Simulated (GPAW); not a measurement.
## Near-edge structure at the O K edge of YBrO (P4/nmm)

Aim: the near-edge shape at the O K edge of YBrO (P4/nmm), and what the core hole does to it.

Calculated with GPAW 26.7.0; X-ray absorption from dipole matrix elements to empty bands, plane-wave PAW LDA.

This is a report of a sequence of runs, with most program output left out.

### 1. The structure

Symmetry: P4/nmm, No. 129, tetragonal system. Conventional cell: a = 3.841 Å, b = 3.841 Å, c = 8.643 Å, α = 90.00°, β = 90.00°, γ = 90.00°. Nearest to Y lie 4 O at 2.23 Å and 5 Br at 3.18 to 3.90 Å and 8 Y at 3.53 to 3.84 Å. Nearest to Br lie 5 Y at 3.18 to 3.90 Å. Nearest to O lie 4 Y at 2.23 Å. Farther neighbours and most contacts between anions are not listed.

Coordinates:

```
Y Br O
1.0
     3.84087    0.00000    0.00000
     0.00000    3.84087    0.00000
     0.00000    0.00000    8.64318
Y Br O
2 2 2
Direct
  0.50000 0.00000 0.86981
  0.00000 0.50000 0.13019
  0.50000 0.00000 0.32122
  0.00000 0.50000 0.67878
  0.50000 0.50000 0.00000
  0.00000 0.00000 0.00000
```

### 2. The field without a hole

The ground state comes first: it tells whether the system has a gap, which decides how the excited electron is treated.

Input file scf.py:

```python
import numpy as np
from ase import Atoms
from ase.parallel import parprint, paropen
from gpaw import GPAW, PW, FermiDirac, Mixer, MixerDif, setup_paths
from gpaw.test import gen
setup_paths.insert(0, '.')
gen('O', name='nch1s', xcname='LDA', corehole=(1, 0, 0), write_xml=True)
from gpaw.mpi import world
world.barrier()

atoms = Atoms('Y2Br2O2',
    cell=[[3.84086706, 0, 0],
     [0, 3.84086706, 0],
     [0, 0, 8.64318404]],
    scaled_positions=[[0.5, 0, 0.86981375],
     [0, 0.5, 0.13018625],
     [0.5, 0, 0.32122277],
     [0, 0.5, 0.67877723],
     [0.5, 0.5, 0],
     [0, 0, 0]],
    pbc=True)
atoms.calc = calc = GPAW(legacy_gpaw=True, mode=PW(500, force_complex_dtype=True), xc='LDA', setups={4: 'nch1s'},
    kpts={'size': (7, 7, 3), 'gamma': True}, occupations=FermiDirac(0.05),
    charge=0, mixer=Mixer(0.1, 5, 50), maxiter=150,
    convergence={'density': 0.0001, 'eigenstates': 1e-6}, txt='scf.txt')
energy = atoms.get_potential_energy() + calc.get_reference_energy()
ef = calc.get_fermi_level()
out = dict(energy=energy, fermi=ef, forces=atoms.get_forces().tolist())
parprint(f'all-electron energy {energy:.4f} eV, Fermi level {ef:.4f} eV')
ev = np.array([[calc.get_eigenvalues(k, s) for k in range(len(calc.get_ibz_k_points()))] for s in range(calc.get_number_of_spins())])
out['homo'], out['lumo'], out['counts'] = ev[ev < ef].max(), ev[ev > ef].min(), sorted(set((ev < ef).sum((0, 2)).tolist()))
out['filled'] = (ev[:, 0] < ef).sum(1).tolist()
import json
with paropen('out.json', 'w') as f:
    json.dump(out, f)
```

The run is started by

```bash
> OMP_NUM_THREADS=1 mpirun -n 4 gpaw python scf.py
```

Wall time 10 s (4 MPI ranks of Arm Neoverse V2, shared host); peak memory 0.22 GiB; 41 s of CPU time.

The mesh shows a gap of 4.28 eV, so the hole is first treated in a charged cell, without the excited electron.

### 3. Spectrum without a core hole, O atom 5

Without a hole the spectrum is the empty density of states of the right symmetry on the absorber, weighted by matrix elements. It needs only the small cell and serves as the baseline. The data set with a hole of occupation 0 only carries the core orbital.

The absorber has 4 Y at 2.23 Å (distorted tetrahedral, site symmetry -4m2).

Input file xas.py:

```python
import numpy as np
from ase import Atoms
from ase.parallel import parprint, paropen
from gpaw import GPAW, PW, FermiDirac, Mixer, MixerDif, setup_paths
from gpaw.test import gen
setup_paths.insert(0, '.')
gen('O', name='nch1s', xcname='LDA', corehole=(1, 0, 0), write_xml=True)
from gpaw.mpi import world
world.barrier()

atoms = Atoms('Y2Br2O2',
    cell=[[3.84086706, 0, 0],
     [0, 3.84086706, 0],
     [0, 0, 8.64318404]],
    scaled_positions=[[0.5, 0, 0.86981375],
     [0, 0.5, 0.13018625],
     [0.5, 0, 0.32122277],
     [0, 0.5, 0.67877723],
     [0.5, 0.5, 0],
     [0, 0, 0]],
    pbc=True)
atoms.calc = calc = GPAW(legacy_gpaw=True, mode=PW(500, force_complex_dtype=True), xc='LDA', setups={4: 'nch1s'},
    kpts={'size': (7, 7, 3), 'gamma': True}, occupations=FermiDirac(0.02),
    charge=0, mixer=Mixer(0.1, 5, 50), maxiter=150,
    convergence={'density': 0.0001, 'eigenstates': 1e-6}, txt='scf.txt')
energy = atoms.get_potential_energy() + calc.get_reference_energy()
ef = calc.get_fermi_level()
out = dict(energy=energy, fermi=ef, forces=atoms.get_forces().tolist())
parprint(f'all-electron energy {energy:.4f} eV, Fermi level {ef:.4f} eV')
ev = np.array([[calc.get_eigenvalues(k, s) for k in range(len(calc.get_ibz_k_points()))] for s in range(calc.get_number_of_spins())])
out['homo'], out['lumo'], out['counts'] = ev[ev < ef].max(), ev[ev > ef].min(), sorted(set((ev < ef).sum((0, 2)).tolist()))
out['filled'] = (ev[:, 0] < ef).sum(1).tolist()

from ase.units import Ha
from gpaw.xas import dipole_matrix_elements
nb = int(calc.get_number_of_electrons() / 2) + 89
top, nb = nb, nb + 8 + nb // 12
nscf = calc.fixed_density(kpts={'size': (4, 4, 2), 'gamma': True}, nbands=nb,
    convergence={'bands': top, 'eigenstates': 1e-5}, maxiter=60, txt='nscf.txt')
cell = atoms.cell.array
ops = [cell.T @ U.T @ np.linalg.inv(cell.T) for U in nscf.wfs.kd.symmetry.op_scc]
filled = [24]  # bands filled in the ground state, by spin
E = np.arange(-25, 34, 0.1)
fwhm = np.interp(E, [4, 25], [0.9, 3.5])
Y, X, zero, highest = 0, 0, 1e9, 1e9
for spin in range(nscf.get_number_of_spins()):
    wfs = nscf.wfs
    A = dipole_matrix_elements(wfs.setups[4])
    eps = np.zeros((wfs.kd.nibzkpts, nb))
    d = np.zeros((3, A.shape[1], wfs.kd.nibzkpts, nb), complex)
    for kpt in wfs.kpt_u:
        if kpt.s == spin and 4 in kpt.P_ani:
            eps[kpt.k] = kpt.eps_n * Ha
            d[:, :, kpt.k] = (kpt.weight * wfs.nspins / 2) ** 0.5 * np.inner(A, kpt.P_ani[4])
    world.sum(eps)
    world.sum(d)
    T = np.einsum('amkn,bmkn->abkn', d, d.conj()).real
    T = sum(np.einsum('ai,ijkn,bj->abkn', R, T, R) for R in ops) / len(ops)
    empty = np.ones_like(eps, bool) & (np.arange(nb) >= filled[spin])
    zero, highest = min(zero, eps[empty].min()), min(highest, eps[:, top - 1].min())
    lines = [(eps, T, empty)] if spin == 0 else lines + [(eps, T, empty)]
for eps, T, empty in lines:
    f = np.einsum('aakn->akn', T).reshape(3, -1)
    x = eps.ravel() - zero
    w = np.interp(x, E, fwhm) / 2.35482
    g = np.exp(-0.5 * ((E[:, None] - x) / w) ** 2) / (w * (2 * np.pi) ** 0.5)
    Y = Y + (f * empty.ravel()) @ g.T
    X = X + (f * ~empty.ravel()) @ g.T
out.update(E=E.round(2).tolist(), xas=Y.tolist(), xes=X.tolist(), zero=zero, valid=highest - zero, nk=len(eps), nb=nb)
for i in range(0, len(E), 10):
    parprint(f'{E[i]:7.2f}', *(f'{v:10.3e}' for v in Y[:, i]))
import json
with paropen('out.json', 'w') as f:
    json.dump(out, f)
```

The run is started by

```bash
> OMP_NUM_THREADS=1 mpirun -n 4 gpaw python xas.py
```

Wall time 28 s (4 MPI ranks); peak memory 0.29 GiB; 1.8 min of CPU time.

The O K spectrum, O atom 5, no core hole (energy from the lowest empty level; intensity scaled to a mean of 1 over the first 20 eV; polarised curves are means over the symmetry-equivalent atoms):

| E (eV) | isotropic | ε ⊥ c | ε ∥ c |
| --- | --- | --- | --- |
| -2.0 | 0.00 | 0.00 | 0.00 |
| -1.4 | 0.00 | 0.00 | 0.00 |
| -0.8 | 0.00 | 0.00 | 0.01 |
| -0.2 | 0.11 | 0.10 | 0.12 |
| 0.4 | 0.58 | 0.49 | 0.78 |
| 1.0 | 0.92 | 0.67 | 1.42 |
| 1.6 | 1.03 | 1.17 | 0.75 |
| 2.2 | 1.49 | 1.63 | 1.21 |
| 2.8 | 2.30 | 2.34 | 2.22 |
| 3.4 | 2.45 | 2.31 | 2.73 |
| 4.0 | 2.07 | 1.40 | 3.42 |
| 4.6 | 1.23 | 0.93 | 1.83 |
| 5.2 | 0.88 | 0.85 | 0.94 |
| 5.8 | 0.69 | 0.68 | 0.69 |
| 6.4 | 0.66 | 0.66 | 0.66 |
| 7.0 | 0.79 | 0.84 | 0.71 |
| 7.6 | 0.75 | 0.82 | 0.62 |
| 8.2 | 0.90 | 1.01 | 0.68 |
| 8.8 | 1.13 | 1.28 | 0.82 |
| 9.4 | 1.19 | 1.34 | 0.88 |
| 10.0 | 1.14 | 1.26 | 0.91 |
| 10.6 | 1.06 | 1.12 | 0.92 |
| 11.2 | 0.93 | 0.99 | 0.83 |
| 11.8 | 0.82 | 0.90 | 0.68 |
| 12.4 | 0.77 | 0.87 | 0.57 |
| 13.0 | 0.77 | 0.88 | 0.56 |
| 13.6 | 0.80 | 0.89 | 0.62 |
| 14.2 | 0.85 | 0.92 | 0.70 |
| 14.8 | 0.90 | 0.95 | 0.79 |
| 15.4 | 0.93 | 0.97 | 0.84 |
| 16.0 | 0.92 | 0.95 | 0.84 |
| 16.6 | 0.88 | 0.90 | 0.82 |
| 17.2 | 0.80 | 0.81 | 0.79 |
| 17.8 | 0.71 | 0.69 | 0.74 |
| 18.4 | 0.62 | 0.59 | 0.68 |
| 19.0 | 0.58 | 0.55 | 0.63 |
| 19.6 | 0.58 | 0.56 | 0.62 |
| 20.2 | 0.60 | 0.57 | 0.65 |
| 20.8 | 0.62 | 0.58 | 0.69 |
| 21.4 | 0.62 | 0.57 | 0.72 |
| 22.0 | 0.61 | 0.55 | 0.73 |
| 22.6 | 0.59 | 0.52 | 0.72 |
| 23.2 | 0.58 | 0.51 | 0.72 |
| 23.8 | 0.59 | 0.52 | 0.72 |
| 24.4 | 0.61 | 0.54 | 0.75 |
| 25.0 | 0.63 | 0.55 | 0.77 |
| 25.6 | 0.63 | 0.56 | 0.79 |
| 26.2 | 0.63 | 0.55 | 0.79 |
| 26.8 | 0.62 | 0.54 | 0.77 |
| 27.4 | 0.61 | 0.54 | 0.75 |
| 28.0 | 0.62 | 0.56 | 0.74 |
| 28.6 | 0.64 | 0.60 | 0.74 |
| 29.2 | 0.68 | 0.65 | 0.75 |
| 29.8 | 0.73 | 0.72 | 0.75 |
| 30.4 | 0.77 | 0.79 | 0.75 |
| 31.0 | 0.82 | 0.85 | 0.75 |
| 31.6 | 0.85 | 0.90 | 0.75 |

Main maxima below 24 eV (height): 3.2 eV (2.46), 9.3 eV (1.19) and 15.5 eV (0.93). A K edge sees empty p states; the first features are O p mixed into the empty d states of the Y neighbours, and the broad ones above probably into the cations' higher empty bands.

The same matrix elements for filled bands give the O K emission of O atom 5 (ground-state approximation; energy from the lowest empty level, largest value 1):

| E (eV) | emission |
| --- | --- |
| -24.00 | 0.00 |
| -23.25 | 0.00 |
| -22.50 | 0.00 |
| -21.75 | 0.00 |
| -21.00 | 0.00 |
| -20.25 | 0.00 |
| -19.50 | 0.00 |
| -18.75 | 0.00 |
| -18.00 | 0.00 |
| -17.25 | 0.00 |
| -16.50 | 0.00 |
| -15.75 | 0.00 |
| -15.00 | 0.00 |
| -14.25 | 0.00 |
| -13.50 | 0.00 |
| -12.75 | 0.00 |
| -12.00 | 0.00 |
| -11.25 | 0.00 |
| -10.50 | 0.00 |
| -9.75 | 0.00 |
| -9.00 | 0.00 |
| -8.25 | 0.17 |
| -7.50 | 0.77 |
| -6.75 | 0.87 |
| -6.00 | 0.64 |
| -5.25 | 0.92 |
| -4.50 | 0.44 |
| -3.75 | 0.03 |
| -3.00 | 0.00 |
| -2.25 | 0.00 |
| -1.50 | 0.00 |
| -0.75 | 0.00 |
| 0.00 | 0.00 |
| 0.75 | 0.00 |
| 1.50 | 0.00 |
| 2.25 | 0.00 |
| 3.00 | 0.00 |

Emission maxima: -7.0 eV (1.00) and -5.4 eV (0.95).

### 4. Supercell without a hole, the energy reference

The photon energy needs a difference of total energies, so the cell and mesh of the coming hole run are first run without a hole.

scf.py, as its differences from that of step 2:

```diff
@@ -10,15 +10,33 @@
 
-atoms = Atoms('Y2Br2O2',
-    cell=[[3.84086706, 0, 0],
-     [0, 3.84086706, 0],
-     [0, 0, 8.64318404]],
-    scaled_positions=[[0.5, 0, 0.86981375],
-     [0, 0.5, 0.13018625],
-     [0.5, 0, 0.32122277],
-     [0, 0.5, 0.67877723],
-     [0.5, 0.5, 0],
-     [0, 0, 0]],
+atoms = Atoms('Y8Br8O8',
+    cell=[[0, 7.68173412, 0],
+     [-7.68173412, 0, 0],
+     [3.84086706, 3.84086706, 8.64318404]],
+    scaled_positions=[[0.56509312, 0.18490687, 0.86981375],
+     [0.56509312, 0.68490688, 0.86981375],
+     [0.06509313, 0.18490687, 0.86981375],
+     [0.06509313, 0.68490688, 0.86981375],
+     [0.18490687, 0.06509313, 0.13018625],
+     [0.18490687, 0.56509312, 0.13018625],
+     [0.68490688, 0.06509313, 0.13018625],
+     [0.68490688, 0.56509312, 0.13018625],
+     [0.83938862, 0.91061138, 0.32122277],
+     [0.83938862, 0.41061138, 0.32122277],
+     [0.33938862, 0.91061138, 0.32122277],
+     [0.33938862, 0.41061138, 0.32122277],
+     [0.91061138, 0.33938862, 0.67877723],
+     [0.91061138, 0.83938861, 0.67877723],
+     [0.41061138, 0.33938862, 0.67877723],
+     [0.41061138, 0.83938861, 0.67877723],
+     [0.25, 0.75, 0],
+     [0.25, 0.25, 0],
+     [0.75, 0.75, 0],
+     [0.75, 0.25, 0],
+     [0, 0, 0],
+     [0, 0.5, 0],
+     [0.5, 0, 0],
+     [0.5, 0.5, 0]],
     pbc=True)
-atoms.calc = calc = GPAW(legacy_gpaw=True, mode=PW(500, force_complex_dtype=True), xc='LDA', setups={4: 'nch1s'},
-    kpts={'size': (7, 7, 3), 'gamma': True}, occupations=FermiDirac(0.05),
+atoms.calc = calc = GPAW(legacy_gpaw=True, mode=PW(500, force_complex_dtype=True), xc='LDA', setups={16: 'nch1s'},
+    kpts={'size': (2, 2, 2), 'gamma': True}, occupations=FermiDirac(0.02),
     charge=0, mixer=Mixer(0.1, 5, 50), maxiter=150,
```

The run is started by

```bash
> OMP_NUM_THREADS=1 mpirun -n 4 gpaw python scf.py
```

Elapsed: 2.3 min, on 4 MPI ranks; peak memory 0.46 GiB; 9.4 min of CPU time.

Reference energy: -1318802.709 eV with the cores included.

### 5. Spectrum with FCH, O atom 5

The holes are 7.7 Å apart. In GPAW the data set carries the hole's charge, so charge=0 means a charged cell and charge=-1 a neutral one. The excited electron is left out and a uniform background balances the charge. After the field has converged, empty bands are computed with the density fixed and the dipole matrix elements are summed.

xas.py, as its differences from that of step 3:

```diff
@@ -6,3 +6,3 @@
 setup_paths.insert(0, '.')
-gen('O', name='nch1s', xcname='LDA', corehole=(1, 0, 0), write_xml=True)
+gen('O', name='fch1s', xcname='LDA', corehole=(1, 0, 1), write_xml=True)
 from gpaw.mpi import world
@@ -10,15 +10,33 @@
 
-atoms = Atoms('Y2Br2O2',
-    cell=[[3.84086706, 0, 0],
-     [0, 3.84086706, 0],
-     [0, 0, 8.64318404]],
-    scaled_positions=[[0.5, 0, 0.86981375],
-     [0, 0.5, 0.13018625],
-     [0.5, 0, 0.32122277],
-     [0, 0.5, 0.67877723],
-     [0.5, 0.5, 0],
-     [0, 0, 0]],
+atoms = Atoms('Y8Br8O8',
+    cell=[[0, 7.68173412, 0],
+     [-7.68173412, 0, 0],
+     [3.84086706, 3.84086706, 8.64318404]],
+    scaled_positions=[[0.56509312, 0.18490687, 0.86981375],
+     [0.56509312, 0.68490688, 0.86981375],
+     [0.06509313, 0.18490687, 0.86981375],
+     [0.06509313, 0.68490688, 0.86981375],
+     [0.18490687, 0.06509313, 0.13018625],
+     [0.18490687, 0.56509312, 0.13018625],
+     [0.68490688, 0.06509313, 0.13018625],
+     [0.68490688, 0.56509312, 0.13018625],
+     [0.83938862, 0.91061138, 0.32122277],
+     [0.83938862, 0.41061138, 0.32122277],
+     [0.33938862, 0.91061138, 0.32122277],
+     [0.33938862, 0.41061138, 0.32122277],
+     [0.91061138, 0.33938862, 0.67877723],
+     [0.91061138, 0.83938861, 0.67877723],
+     [0.41061138, 0.33938862, 0.67877723],
+     [0.41061138, 0.83938861, 0.67877723],
+     [0.25, 0.75, 0],
+     [0.25, 0.25, 0],
+     [0.75, 0.75, 0],
+     [0.75, 0.25, 0],
+     [0, 0, 0],
+     [0, 0.5, 0],
+     [0.5, 0, 0],
+     [0.5, 0.5, 0]],
     pbc=True)
-atoms.calc = calc = GPAW(legacy_gpaw=True, mode=PW(500, force_complex_dtype=True), xc='LDA', setups={4: 'nch1s'},
-    kpts={'size': (7, 7, 3), 'gamma': True}, occupations=FermiDirac(0.02),
+atoms.calc = calc = GPAW(legacy_gpaw=True, mode=PW(500, force_complex_dtype=True), xc='LDA', setups={16: 'fch1s'},
+    kpts={'size': (2, 2, 2), 'gamma': True}, occupations=FermiDirac(0.02),
     charge=0, mixer=Mixer(0.1, 5, 50), maxiter=150,
@@ -35,5 +53,5 @@
 from gpaw.xas import dipole_matrix_elements
-nb = int(calc.get_number_of_electrons() / 2) + 89
+nb = int(calc.get_number_of_electrons() / 2) + 345
 top, nb = nb, nb + 8 + nb // 12
-nscf = calc.fixed_density(kpts={'size': (4, 4, 2), 'gamma': True}, nbands=nb,
+nscf = calc.fixed_density(kpts={'size': (2, 2, 2), 'gamma': True}, nbands=nb,
     convergence={'bands': top, 'eigenstates': 1e-5}, maxiter=60, txt='nscf.txt')
@@ -41,4 +59,4 @@
 ops = [cell.T @ U.T @ np.linalg.inv(cell.T) for U in nscf.wfs.kd.symmetry.op_scc]
-filled = [24]  # bands filled in the ground state, by spin
-E = np.arange(-25, 34, 0.1)
+filled = [96]  # bands filled in the ground state, by spin
+E = np.arange(-6, 34, 0.1)
 fwhm = np.interp(E, [4, 25], [0.9, 3.5])
@@ -47,3 +65,3 @@
     wfs = nscf.wfs
-    A = dipole_matrix_elements(wfs.setups[4])
+    A = dipole_matrix_elements(wfs.setups[16])
     eps = np.zeros((wfs.kd.nibzkpts, nb))
@@ -51,5 +69,5 @@
     for kpt in wfs.kpt_u:
-        if kpt.s == spin and 4 in kpt.P_ani:
+        if kpt.s == spin and 16 in kpt.P_ani:
             eps[kpt.k] = kpt.eps_n * Ha
-            d[:, :, kpt.k] = (kpt.weight * wfs.nspins / 2) ** 0.5 * np.inner(A, kpt.P_ani[4])
+            d[:, :, kpt.k] = (kpt.weight * wfs.nspins / 2) ** 0.5 * np.inner(A, kpt.P_ani[16])
     world.sum(eps)
```

The run is started by

```bash
> OMP_NUM_THREADS=1 mpirun -n 4 gpaw python xas.py
```

It took 13 min on 4 MPI ranks; peak memory 0.86 GiB.

The O K spectrum, O atom 5, full core hole (charged cell) (energy from the lowest empty level; intensity scaled to a mean of 1 over the first 20 eV; polarised curves are means over the symmetry-equivalent atoms):

| E (eV) | isotropic | ε ⊥ c | ε ∥ c |
| --- | --- | --- | --- |
| -2.00 | 0.00 | 0.00 | 0.00 |
| -1.25 | 0.00 | 0.00 | 0.00 |
| -0.50 | 0.14 | 0.09 | 0.25 |
| 0.25 | 1.34 | 0.93 | 2.15 |
| 1.00 | 1.65 | 1.80 | 1.36 |
| 1.75 | 1.84 | 2.04 | 1.43 |
| 2.50 | 3.01 | 2.69 | 3.64 |
| 3.25 | 1.39 | 1.03 | 2.12 |
| 4.00 | 0.69 | 0.73 | 0.61 |
| 4.75 | 0.55 | 0.60 | 0.45 |
| 5.50 | 0.74 | 0.87 | 0.47 |
| 6.25 | 0.63 | 0.63 | 0.62 |
| 7.00 | 0.78 | 0.86 | 0.62 |
| 7.75 | 1.08 | 1.29 | 0.68 |
| 8.50 | 1.24 | 1.43 | 0.87 |
| 9.25 | 1.16 | 1.30 | 0.89 |
| 10.00 | 1.02 | 1.13 | 0.79 |
| 10.75 | 0.82 | 0.86 | 0.74 |
| 11.50 | 0.69 | 0.73 | 0.61 |
| 12.25 | 0.70 | 0.75 | 0.60 |
| 13.00 | 0.85 | 0.91 | 0.72 |
| 13.75 | 0.92 | 0.98 | 0.80 |
| 14.50 | 0.87 | 0.90 | 0.80 |
| 15.25 | 0.86 | 0.85 | 0.87 |
| 16.00 | 0.86 | 0.82 | 0.95 |
| 16.75 | 0.78 | 0.72 | 0.89 |
| 17.50 | 0.65 | 0.60 | 0.77 |
| 18.25 | 0.59 | 0.54 | 0.69 |
| 19.00 | 0.60 | 0.55 | 0.71 |
| 19.75 | 0.65 | 0.59 | 0.78 |
| 20.50 | 0.68 | 0.60 | 0.84 |
| 21.25 | 0.69 | 0.60 | 0.85 |
| 22.00 | 0.68 | 0.60 | 0.83 |
| 22.75 | 0.68 | 0.61 | 0.82 |
| 23.50 | 0.70 | 0.63 | 0.83 |
| 24.25 | 0.72 | 0.64 | 0.87 |
| 25.00 | 0.73 | 0.65 | 0.89 |
| 25.75 | 0.74 | 0.66 | 0.89 |
| 26.50 | 0.76 | 0.70 | 0.88 |
| 27.25 | 0.81 | 0.77 | 0.88 |
| 28.00 | 0.87 | 0.86 | 0.88 |
| 28.75 | 0.92 | 0.94 | 0.87 |
| 29.50 | 0.94 | 1.00 | 0.82 |
| 30.25 | 0.96 | 1.06 | 0.76 |
| 31.00 | 0.98 | 1.11 | 0.73 |
| 31.75 | 1.00 | 1.13 | 0.74 |

Main maxima below 24 eV (height): 2.5 eV (3.01), 5.4 eV (0.75), 8.4 eV (1.24) and 13.7 eV (0.92). 

The hole costs E(hole) − E(ground) = 528.59 eV, and the lowest empty level of the hole cell on the spectrum's mesh lies at 7.41 eV, which puts the zero at 536.00 eV. One term is added: -8.83 eV, since the hole is spin-paired here and a spin-polarised one costs that much less in the free atom (computed apart). The photon energy is then 527.17 eV. The functional and the charged cell's background leave an error in such absolute values: in the free atom LDA prices this hole 4.1 eV below PBE (computed apart), and PBE is itself good to a few eV.

### 6. Reference energy of the supercell

The cell and mesh change for the next run, so it gets a reference energy of its own.

Input file scf.py:

```python
import numpy as np
from ase import Atoms
from ase.parallel import parprint, paropen
from gpaw import GPAW, PW, FermiDirac, Mixer, MixerDif, setup_paths
from gpaw.test import gen
setup_paths.insert(0, '.')
gen('O', name='nch1s', xcname='LDA', corehole=(1, 0, 0), write_xml=True)
from gpaw.mpi import world
world.barrier()

atoms = Atoms('Y4Br4O4',
    cell=[[-3.84086706, 3.84086706, 0],
     [-3.84086706, -3.84086706, 0],
     [3.84086706, 0, 8.64318404]],
    scaled_positions=[[0.18490687, 0.18490687, 0.86981375],
     [0.68490688, 0.68490688, 0.86981375],
     [0.31509312, 0.81509312, 0.13018625],
     [0.81509312, 0.31509312, 0.13018625],
     [0.91061138, 0.91061138, 0.32122277],
     [0.41061138, 0.41061138, 0.32122277],
     [0.58938861, 0.08938862, 0.67877723],
     [0.08938862, 0.58938861, 0.67877723],
     [0, 0.5, 0],
     [0.5, 0, 0],
     [0, 0, 0],
     [0.5, 0.5, 0]],
    pbc=True)
atoms.calc = calc = GPAW(legacy_gpaw=True, mode=PW(500, force_complex_dtype=True), xc='LDA', setups={8: 'nch1s'},
    kpts={'size': (3, 3, 3), 'gamma': True}, occupations=FermiDirac(0.02),
    charge=0, mixer=Mixer(0.1, 5, 50), maxiter=150,
    convergence={'density': 0.0001, 'eigenstates': 1e-6}, txt='scf.txt')
energy = atoms.get_potential_energy() + calc.get_reference_energy()
ef = calc.get_fermi_level()
out = dict(energy=energy, fermi=ef, forces=atoms.get_forces().tolist())
parprint(f'all-electron energy {energy:.4f} eV, Fermi level {ef:.4f} eV')
ev = np.array([[calc.get_eigenvalues(k, s) for k in range(len(calc.get_ibz_k_points()))] for s in range(calc.get_number_of_spins())])
out['homo'], out['lumo'], out['counts'] = ev[ev < ef].max(), ev[ev > ef].min(), sorted(set((ev < ef).sum((0, 2)).tolist()))
out['filled'] = (ev[:, 0] < ef).sum(1).tolist()
import json
with paropen('out.json', 'w') as f:
    json.dump(out, f)
```

The run is started by

```bash
> OMP_NUM_THREADS=1 mpirun -n 4 gpaw python scf.py
```

Elapsed: 47 s, on 4 MPI ranks; peak memory 0.41 GiB; 3.1 min of CPU time.

Reference energy: -659401.386 eV with the cores included.

(Continued in part 2 of 2.)

[Logs are printed without paths, hosts, clocks, repeated set-up lines and the standing remarks that a program may print on its own settings, such as how far it seeks lower states.]

[Hosts, paths, dates, database ids (printed as entryN), source tags and the programs' standing remarks are cut or masked in the printed files.]

[Lists of maxima count a maximum above −3 eV only where it reaches 4 % of the highest in the window and stands out from its surroundings by 2 % of it (1.5 % where it reaches 55 %); shoulders and weaker maxima are passed over, and of the rest the first, up to two pre-edge ones and the few strongest are named.]
